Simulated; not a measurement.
# The substitutional impurity Sc_Zr in ZrO2 (P2_1/c) at charge +1, part 2 of 2

How does the lattice of ZrO2 (P2_1/c) respond to Sc_Zr at charge +1, and which states lie at the filling edge? The model is a cell of 96 host atoms with 1 Zr taken out and 1 Sc put in.

Plane-wave PAW DFT, r2SCAN; relaxation and single points of a defect supercell at fixed charge in a uniform background.

So far: The structure; Relaxation, r2SCAN.

## 2. Relaxation, r2SCAN (continued)

Level of this step: plane-wave PAW DFT, r2SCAN; relaxation of all atoms of a defect supercell at fixed charge in a uniform background; PAW set soft_1.

Step by step:

```
step  energy less that of the first step (eV)  largest force component (eV/Å)
   1                                   0.0000                          2.0268
   2                                  -1.2607                          0.8903
   3                                  -1.9959                          0.2417
   4                                  -2.0230                          0.1584
   5                                  -2.0289                          0.1088
   6                                  -2.0313                          0.0211
   7                                  -2.0314                          0.0092
```

The atoms that moved most (Å, from the sites as typed, ahead of the random displacement, the mean shift of all atoms taken out):

| atom | dx | dy | dz | length |
| --- | --- | --- | --- | --- |
| Zr86 | -0.031 | -0.038 | -0.008 | 0.050 |
| O71 | 0.029 | 0.032 | -0.012 | 0.045 |
| O96 | 0.014 | -0.033 | -0.011 | 0.038 |
| Zr49 | -0.030 | 0.014 | 0.014 | 0.036 |
| O77 | -0.022 | 0.028 | -0.001 | 0.036 |
| O93 | 0.022 | 0.024 | 0.015 | 0.035 |
| O18 | -0.021 | -0.025 | 0.011 | 0.034 |
| Sc88 | 0.010 | -0.025 | -0.020 | 0.033 |

The largest force component ends at 0.0092 eV/Å, within the tolerance of 0.02 eV/Å. The energy fell by 2.03 eV, counted from the randomly displaced start.

Neighbours of Sc88 at the end:

| atom | distance (Å) |
| --- | --- |
| O24 | 2.069 |
| O90 | 2.084 |
| O77 | 2.174 |
| O68 | 2.175 |
| O91 | 2.195 |
| O58 | 2.255 |
| O93 | 2.311 |
| Zr1 | 3.322 |

## 3. Levels and charges at this geometry

The relaxed structure is kept and the sampling changed to a 2×2×2 shifted mesh. This run also reports how far each state near the gap is spread, and the spin density at the nuclei.

The sampling is now a 2×2×2 shifted mesh.

Input file qp1_M2.point/input.yaml:

```yaml
crystal:
  checkpoint: "../qp1_M2.relax.run"
  host: checkpoint
total_charge: 1
basis:
  ecutwfc: 500
  xc_grid: 2
hamiltonian:
  xc: r2scan
  pseudopotentials: { kind: paw, paw: { folder: soft_1 } }
kpoints:
  mp_grid: { grid: [2, 2, 2], shift: [0.5, 0.5, 0.5] }
magnetization:
  spin_polarized: true
  initial_magnetization: 2
  spin_locking: { lock_magnetization: hard }
scf:
  occupations: { method: fermi_dirac, width: 0.01 }
  max_iter: 60
output:
  forces: true
  eigenvalues: true
  charged_corrections:
    epsilon: [[5.41, 0.0, 0.17], [0.0, 5.46, 0.0], [0.17, 0.0, 5.06]]
    static_epsilon: [[24.57, 0.0, 1.56], [0.0, 22.75, 0.0], [1.56, 0.0, 17.9]]
    defect_position: [0.638072, 0.521056, 0.60488]
  eigenstates: { localisation: true }
  populations: true
  efg: {}
  band_densities: [{ bands: [v1, v1] }, { bands: [c1, c1] }]
  write_density: true
  write_potential: true
  volumetric_format: npy
  elf: true
checkpoint:
  read: "../qp1_M2.relax.run"
  write: "../qp1_M2.point.run"
  compress: false
  write_wavefunctions: false
  write_every: 100000
```

Command:

```sh
$ dft run input.yaml --threads 8 --pin off --max-ram 15073MiB --backend cpu --events-out ev --progress --plain --runs-dir out
```

Numbers of over 12 decimals in the logs are rounded to 6 here.

Log:

```text
[...]
crystal.checkpoint: the structure is that of <dir>, a `relax` run, at its step 7: its result, under r2scan at a charge of 1 e; 96 atoms read, 0 with a starting moment; crystal.structure_sha256 for this input is
Zr: output.efg is read without spin–orbit coupling, which moves field gradients at and beside such atoms by some per cent and up to a factor of two; PAW files take it under magnetization.noncollinear and magnetization.spin_orbit
[...]
Crystal: 96 atoms, lattice volume = 1132.759 Å³
Basis set: ecut = 500 eV, 28759 PW (Γ), exchange–correlation on 160×160×160 points (8 copies of the dense FFT grid, shifted against one another)
Bands: 480, of which v1, the nominal top of the filled ones, is band 383 counted from 1 (382 counted from 0)
Symmetry: 1 space group operations
[...]
k-points: 4 of 8 (time reversal used)
[...]
Stability of the state it starts from, as read at its close in the collinear treatment: not read, because the mixer in use, unlike msr1, does not test its closes by its own steps (another_mixer); its run was given moments
Starting moments: Σ|m| = 2 μB on 96 of 96 sites; this step starts from the density that it was given
[...]
SCF iter  10: F=-168776.855319 eV  HF=-168776.855319 eV  |F-HF|=1.37e-9  |Δ(HF+E_count)|=   4.92e-9  Δρ=4.19e-7 (↑2.88e-7 ↓4.19e-7)  dr2=4.06e-9  dr2_τ=7.29e-11  dr2_m=2.06e-10  M=2.000 μB ∫|m|=2.635 μB  ethr=2.24e-12  ⟨swp⟩=7.0  Hψ=18463  notcnv=0
SCF 1 converged in 10 iterations: F = -168776.855319 eV  dr2 = 4.06e-9
[...]
this state was not tested for a lower state beside it, because the mixer in use, unlike msr1, does not test its closes by its own steps (another_mixer; see scf.mixing.algorithm and scf.lower_state_search)
SCF converged after 10 iterations
Magnetization: 2.0000 μB (384.0000 up, 382.0000 down)
Absolute magnetization: 2.6351 μB (∫|ρ↑−ρ↓|, with the PAW one-centre terms)
[...]
Per-site moments (μB) at R_I (Å): [(-0.00487656, 0.844561), (-0.002389, 0.848314), (-0.00335282, 0.851597), [... 93 left out ...]
Free energy (F): -168776.855319 eV
[...]
Internal energy: -168776.855310 eV  (E = F + TS)
E sigma→0 (E₀):  -168776.855315 eV
Entropy (-TS):   -0.000009 eV (-0.000 meV/atom)
Fermi energy:    9.810368 (↑ 11.954945, ↓ 9.808582) eV
[...]
--- Forces (eV/Å), atoms counted from 1 ---
  atom   1  Zr     0.00891155     0.00906823     0.00524828
  atom   2  Zr    -0.00437890     0.00457985     0.00116218
  [... 21 atoms left out ...]
  atom  24  O     -0.01606816    -0.00105796    -0.00432061
  [... 33 atoms left out ...]
  atom  58  O     -0.00775781     0.00084151    -0.00472075
  [... 9 atoms left out ...]
  atom  68  O      0.00539090    -0.00418047     0.00778854
  [... 8 atoms left out ...]
  atom  77  O      0.01030618     0.00541103     0.00280794
  [... 8 atoms left out ...]
  atom  86  Zr     0.00045319     0.01661341     0.00411948
  [... 1 atom left out ...]
  atom  88  Sc    -0.01080234     0.00159502    -0.00064580
  [... 1 atom left out ...]
  atom  90  O     -0.00550569    -0.00808347     0.00079104
  atom  91  O      0.00672052    -0.00383948     0.00619197
  [... 1 atom left out ...]
  atom  93  O     -0.00633613     0.00530113    -0.00994588
  [... 3 atoms left out ...]
  max |Σ_I F_I| component: 4.62e-3 eV/Å
--- PAW observables at the nuclei: V_zz in 10²¹ V/m², potentials from the cell's mean, atoms counted from 1 ---
  atom   1  Zr V_zz =    +5.799424   η = 0.0987   by run symmetry: allowed
            electrostatic potential = -5924.508719 V   contact ρ = 508398.508735 e/Å³   contact ρ_s (e/Å³): all electrons -0.068282, valence -0.076181
  [... 44 lines on atoms farther from the defect left out ...]
  atom  24  O  V_zz =    +3.181485   η = 0.4452   by run symmetry: allowed
[...]
atom  58  O  V_zz =    +0.909000   η = 0.6465   by run symmetry: allowed
[...]
atom  68  O  V_zz =    +1.129129   η = 0.8038   by run symmetry: allowed
[...]
atom  77  O  V_zz =    +2.154863   η = 0.9687   by run symmetry: allowed
[...]
atom  86  Zr V_zz =    +4.814653   η = 0.5538   by run symmetry: allowed
[...]
atom  88  Sc V_zz =    +1.952336   η = 0.0959   by run symmetry: allowed
[...]
atom  90  O  V_zz =    +3.703572   η = 0.2525   by run symmetry: allowed
[...]
atom  91  O  V_zz =    +0.990755   η = 0.8054   by run symmetry: allowed
[...]
atom  93  O  V_zz =    -1.656908   η = 0.6343   by run symmetry: allowed
[...]
F Makov-Payne    = n/a  (the rows are of the electrons' constant alone; dft place-levels tells what screens the charge)
[...]
--- Band table (eV; the first three rows and the last of 8) ---
[...]
[... further k-points left out ...]
--- Löwdin populations: 96 sites ---
  site symbol       q [e]    m [muB]
     0     Zr     10.4363    -0.0170
     1     Zr     10.4353    -0.0085
  [... 21 atoms left out ...]
    23      O      6.6576     0.1370
  [... 33 atoms left out ...]
    57      O      6.7356     0.0035
  [... 9 atoms left out ...]
    67      O      6.7426     0.0041
  [... 8 atoms left out ...]
    76      O      6.6659     0.0946
  [... 8 atoms left out ...]
    85     Zr     10.4312    -0.0129
  [... 1 atom left out ...]
    87     Sc      9.7521    -0.0164
  [... 1 atom left out ...]
    89      O      6.6561     0.1751
    90      O      6.7443     0.0053
  [... 1 atom left out ...]
    92      O      6.7408     0.0053
  [... 3 atoms left out ...]
  spilling = 0.004071 (of n_electrons = 766.000000)
--- Band densities, each state counted as filled ---
  window                                       electrons  max residual (eV)  cut levels
  bands: [v1, v1]                    1.000000 + 1.000000             8.0e-5           0
  bands: [c1, c1]                    1.000000 + 1.000000             9.6e-5           0
```

Wall time 6.7 min (8 threads of Arm Neoverse V2, shared host); peak memory 11 GiB.

Under r2SCAN at a 2×2×2 shifted mesh the largest force component on this structure is 0.02 eV/Å.

States next to the filling edge at the first k-point, on the run's own zero (eigenstates.tsv). The participation number counts the atoms that a state is spread over, of 96; bands count from 0.

```
spin  band  energy (eV)  occupation  participation  largest share on  share
down   376        9.489        1.00           45.5               O90   0.05
down   377        9.506        1.00           27.7               O77   0.12
down   378        9.548        1.00           42.0               O90   0.06
down   379        9.599        1.00           36.0               O24   0.07
down   380        9.622        1.00           46.6               O90   0.07
down   381        9.714        1.00           37.7               O90   0.06
down   382        9.906        0.00           20.8               O96   0.07
down   383        9.965        0.00           17.0               O90   0.13
down   384       14.238        0.00           61.8               Zr4   0.03
down   385       14.325        0.00           64.2              Zr73   0.03
down   386       14.412        0.00           62.5               Zr4   0.03
  up   378        9.423        1.00           54.1               O90   0.04
  up   379        9.435        1.00           51.4               O77   0.04
  up   380        9.493        1.00           44.9               O47   0.04
  up   381        9.543        1.00           62.8               O77   0.03
  up   382        9.646        1.00           27.9               O60   0.05
  up   383        9.690        1.00           28.0               O36   0.06
  up   384       14.243        0.00           61.6               Zr4   0.03
  up   385       14.326        0.00           63.9              Zr73   0.03
  up   386       14.410        0.00           62.5               Zr4   0.03
  up   387       14.538        0.00           53.5              Zr40   0.04
  up   388       14.557        0.00           48.3              Zr28   0.04
```

Under r2SCAN at the first k-point of a 2×2×2 shifted mesh, the highest filled state is spin down, spread over 38 of 96 atoms, and the lowest empty one, 0.19 eV above it, is spin down, spread over 21 of 96 atoms.

Valence electrons by atom (Löwdin), nearest atoms first, with the excess over far atoms of the same element, which can also hold differences between inequivalent host sites (the log counts sites from 0):

```
atom  distance from the centre (Å)  electrons  excess
Sc88                          0.03      9.752       -
 O90                          2.06      6.656  -0.061
 O24                          2.07      6.658  -0.059
 O68                          2.18      6.743   0.026
 O77                          2.18      6.666  -0.051
 O91                          2.20      6.744   0.028
 O58                          2.29      6.736   0.019
 O93                          2.29      6.741   0.024
```

The largest moments in the atoms' spheres: O90 0.15, O24 0.12, O77 0.08, O96 0.07, O48 0.07, O18 0.07 μB.

Isotropic hyperfine couplings from the contact spin densities (Fermi contact term with core polarisation, no dipolar part), the largest:

| atom | isotope | distance from the centre (Å) | contact spin density (e/Å³) | A (MHz) |
| --- | --- | --- | --- | --- |
| O90 | 17O | 2.06 | 0.166 | -7.5 |
| O24 | 17O | 2.07 | 0.135 | -6.0 |
| O77 | 17O | 2.18 | 0.0886 | -4.0 |
| O96 | 17O | 5.36 | 0.0817 | -3.7 |
| Sc88 | 45Sc | 0.03 | -0.0432 | -3.5 |
| O48 | 17O | 4.47 | 0.0773 | -3.5 |
| O18 | 17O | 5.47 | 0.0762 | -3.4 |
| O42 | 17O | 4.30 | 0.0755 | -3.4 |
| O89 | 17O | 3.78 | 0.0752 | -3.4 |
| O66 | 17O | 3.96 | 0.0749 | -3.4 |

Spin density in the ab plane at fractional z = 0.605, through the centre, with atoms of Zr and O and Sc within 0.45 Å of it.

Ten even steps from '_' (0.00 e/Å³) to '@' (0.19 e/Å³), each cell a mean:
```
________________________..::..________________________::::
________________________::++::______________________..==++
__________________________....________________________....
__________________________________________________________
__________________________________________________________
__________________________________________________________
______________________________....________________________
__..__________________________....________________________
__________________________________________________________
__________________________________________________________
__________________________________________________________
__________________________________________________________
________________________::==::________________________::::
________________________==@@==______________________..==++
__________________________..::__________________________..
__________________________________________________________
__________________________________________________________
__________________________________________________________
__________________________________________________________
__..______________________________________________________
__________________________________________________________
__________________________________________________________
__________________________________________________________
__________________________________________________________
```
Columns run along a (10.3 Å), rows up along b (10.5 Å). Atoms in or near the plane, at fractional coordinates: Zr at (0.36, 0.27), Zr at (0.14, 0.02), O at (0.47, 0.41), Zr at (0.36, 0.77), Zr at (0.14, 0.52), O at (0.47, 0.92), Zr at (0.86, 0.27), Zr at (0.64, 0.02), O at (0.97, 0.42), Zr at (0.86, 0.77), Sc at (0.64, 0.52), O at (0.97, 0.91).

ELF of down spins in the ab plane at fractional z = 0.605, through the centre, with atoms of Zr and O and Sc within 0.45 Å of it. It is the smooth field of the valence electrons, not physical close to the nuclei.

Ten even steps from '_' (0.02) to '@' (0.82), each cell a mean:
```
%%==**%%@@@@++______..++%%@@@@**==##@@@@##::______--##@@@@
@@##::--==::________::##@@%%%%@@++::==--..________==@@@@%%
@@%%--______......__..++@@@@@@@@**..______....____::##@@@@
%%++..______......==++====##%%##--________....::====--**%%
..______________++@@@@%%++..::..____________::%%@@@@##::::
::::..________..**@@%%@@##....::::..________==@@%%@@@@==__
####**--________--##%%%%==::**##**==..______::**%%%%**::==
@@@@%%==____..::::::::::..++@@@@%%**::____..::::--::..::%%
@@%%++::..__..--++==::__..**%%@@##==______::====--..__--##
++----**%%**::::====::____::====::--++++::..--==--..__..--
__::##%%**@@**....::____________--##++**##::..::..________
----%%**--%%%%..______..--++==..==##::==%%--________::==++
%%==++%%%%%%++______..++%%@@@@**--**####++..______--##@@@@
@@##::--==::..______::##@@%%@@@@++..::::__________==@@@@%%
@@%%--______......__..++@@@@@@@@**..______....____::##@@@@
%%++..______......==++====##%%**--________....--++++--++%%
::____________..++@@@@%%++::::..____________::%%@@@@##--::
::::..________..**@@%%@@##....::::..________--@@%%@@@@==__
####**--________--##%%%%==::**%%##++..______..++%%%%**::==
@@@@%%==____..::::::::....++@@@@%%**::____::::::::....--%%
@@%%++::..__..--++==::__..++%%%%##--..____::==++--..__--##
++----**##++::::====::____::====--==####==..--==--..__..--
__::##%%**@@**....::____________++%%##%%%%--..::..________
::--%%**--%%%%..______..--++==..**%%--++@@++________::==++
```
Columns run along a (10.3 Å), rows up along b (10.5 Å). Atoms in or near the plane, at fractional coordinates: Zr at (0.36, 0.27), Zr at (0.14, 0.02), O at (0.47, 0.41), Zr at (0.36, 0.77), Zr at (0.14, 0.52), O at (0.47, 0.92), Zr at (0.86, 0.27), Zr at (0.64, 0.02), O at (0.97, 0.42), Zr at (0.86, 0.77), Sc at (0.64, 0.52), O at (0.97, 0.91).

Electrostatic potential energy in the ab plane at fractional z = 0.605, through the centre, with atoms of Zr and O and Sc within 0.45 Å of it. With pseudopotentials it is smooth inside the atoms' cores, unlike the true potential.

Values in eV, 13 rows by 16 columns, each cell a mean:
```
 -1 -12 -25  -6  11  14  11 -11  -2 -11 -25  -6  11  14  11 -10
  3  13  12  13  10   3   2 -11   3  13  12  13  10   4   3 -11
 15  16  16  13  -5 -36 -29   4  15  16  16  12  -7 -36 -27   5
 13  16  15  12  -1 -27 -20   6  13  16  15  12  -3 -29 -20   7
  8   9   6  10  11   9  11  14   9  11   9  12  12   9  11  14
  8 -23 -37 -15  11  15  16  16  11 -12 -28  -6  12  16  16  16
  4 -29 -42 -21   9  15  15   8   7 -20 -38 -12  11  15  15   7
 -6   6  -1   7  12  12   6 -22  -4   9   4  10  12  12   7 -22
 13  16  15  13   3 -18 -12   3  13  16  15  13   2 -19 -12   3
 15  16  15  12  -8 -40 -33   3  15  16  16  12  -9 -40 -31   4
  8  14  13  12   7  -4  -1  11   8  13  13  12   7  -4   1  11
 10  -4 -14   1  12  14  15  15  10  -3 -15   1  12  14  15  15
  5 -35 -45 -25   9  15  16  15   5 -34 -45 -26   9  15  16  15
```
Columns run along a (10.3 Å; values clipped at the 3rd and 97th percentile), rows up along b (10.5 Å). Atoms in or near the plane, at fractional coordinates: Zr at (0.36, 0.27), Zr at (0.14, 0.02), O at (0.47, 0.41), Zr at (0.36, 0.77), Zr at (0.14, 0.52), O at (0.47, 0.92), Zr at (0.86, 0.27), Zr at (0.64, 0.02), O at (0.97, 0.42), Zr at (0.86, 0.77), Sc at (0.64, 0.52), O at (0.97, 0.91).

From the caveats of place-levels on the r2SCAN run of this state at a 2×2×2 shifted mesh, each cut to its opening words:

- charge +1 (2 μB): it parts from the run at its places by a charge that spreads by about 4.1 Å along one vector (1.8 Å or more is wide), by its potential at epsilon [[5.41, 0, [...]
- charge +1 (2 μB): a band-filling correction moves a carrier to the host's band edge, which changes its energy by -0.022 eV
- charge +1 (2 μB): the far atoms show a dipole or second moment of the defect's charge, for which the correction takes or leaves out 0.066 eV: further moments aren't read, and [...]
- charge +1 (2 μB): flagged: stability check not made

## 4. Summary of results

```
charge                                                                 : +1
total moment                                                           : 2.00 μB, locked in the input
energy gained in the first finished relaxation of this state as set up : 2.03 eV, from the randomly displaced start
largest displacement from the ideal sites                              : 0.05 Å
neighbours of Sc88                                                     : O 2.07, O 2.08, O 2.17, O 2.18, O 2.20, O 2.26, O 2.31 Å
move of Sc88 off its site                                              : 0.03 Å
highest filled state at the first k-point                              : spin down, spread over 38 of 96 atoms
lowest empty state at the first k-point                                : 0.19 eV above it, spin down, spread over 21 of 96 atoms
largest moment in an atom's sphere                                     : 0.15 μB on O90
```

What this shows: At charge +1 the cell relaxes by 2.03 eV from its start (a figure that depends in part on that start) in its first finished relaxation; after the last one (r2SCAN) atoms stand up to 0.05 Å from the ideal sites; at the first k-point the highest filled state is spread over 38 of 96 atoms and the lowest empty one lies 0.19 eV above it. place-levels (r2SCAN) holds charge +1 at 2 μB (lowest) and 0 μB (0.10 eV over the lowest), and puts (+1/0) at -0.04 eV (with band filling) above the valence top, with a gap of 4.16 eV. The energy fell by 2.031 eV from the randomly displaced start; against the sites as typed, Zr86 ends farthest off, by 0.05 Å, once the mean shift is taken out. Against a neutral run at the same places, place-levels reads the difference in charge as wide (4.06 Å where it is widest against the cell, wide from 1.81 Å); the carrier so read can be that of either run. Under r2SCAN at a 2×2×2 shifted mesh, the place-levels run that reads this state adds a band-filling term of -0.02 eV, which it does where it finds carriers beyond a band edge of the host. Under r2SCAN the spin or a carrier reads as spread out; as far as it is, those hyperfine couplings shrink as the cell grows and aren't those of a centre alone. What this leaves open: r2SCAN makes the gap too small and tends to spread out bound carriers.

[Logs are printed without paths, hosts, clocks, repeated set-up lines and the standing remarks that a program may print on its own settings, such as how far it seeks lower states.]

[Hosts, paths, dates, database ids (printed as entryN), source tags and the programs' standing remarks are cut or masked in the printed files.]

[A defect's name tells the site on which it was built; relaxed atoms can leave that site.]

[For some hosts the program warned that the k-mesh of the response run may be too coarse for force constants and the static dielectric constant; such warnings are not shown here.]
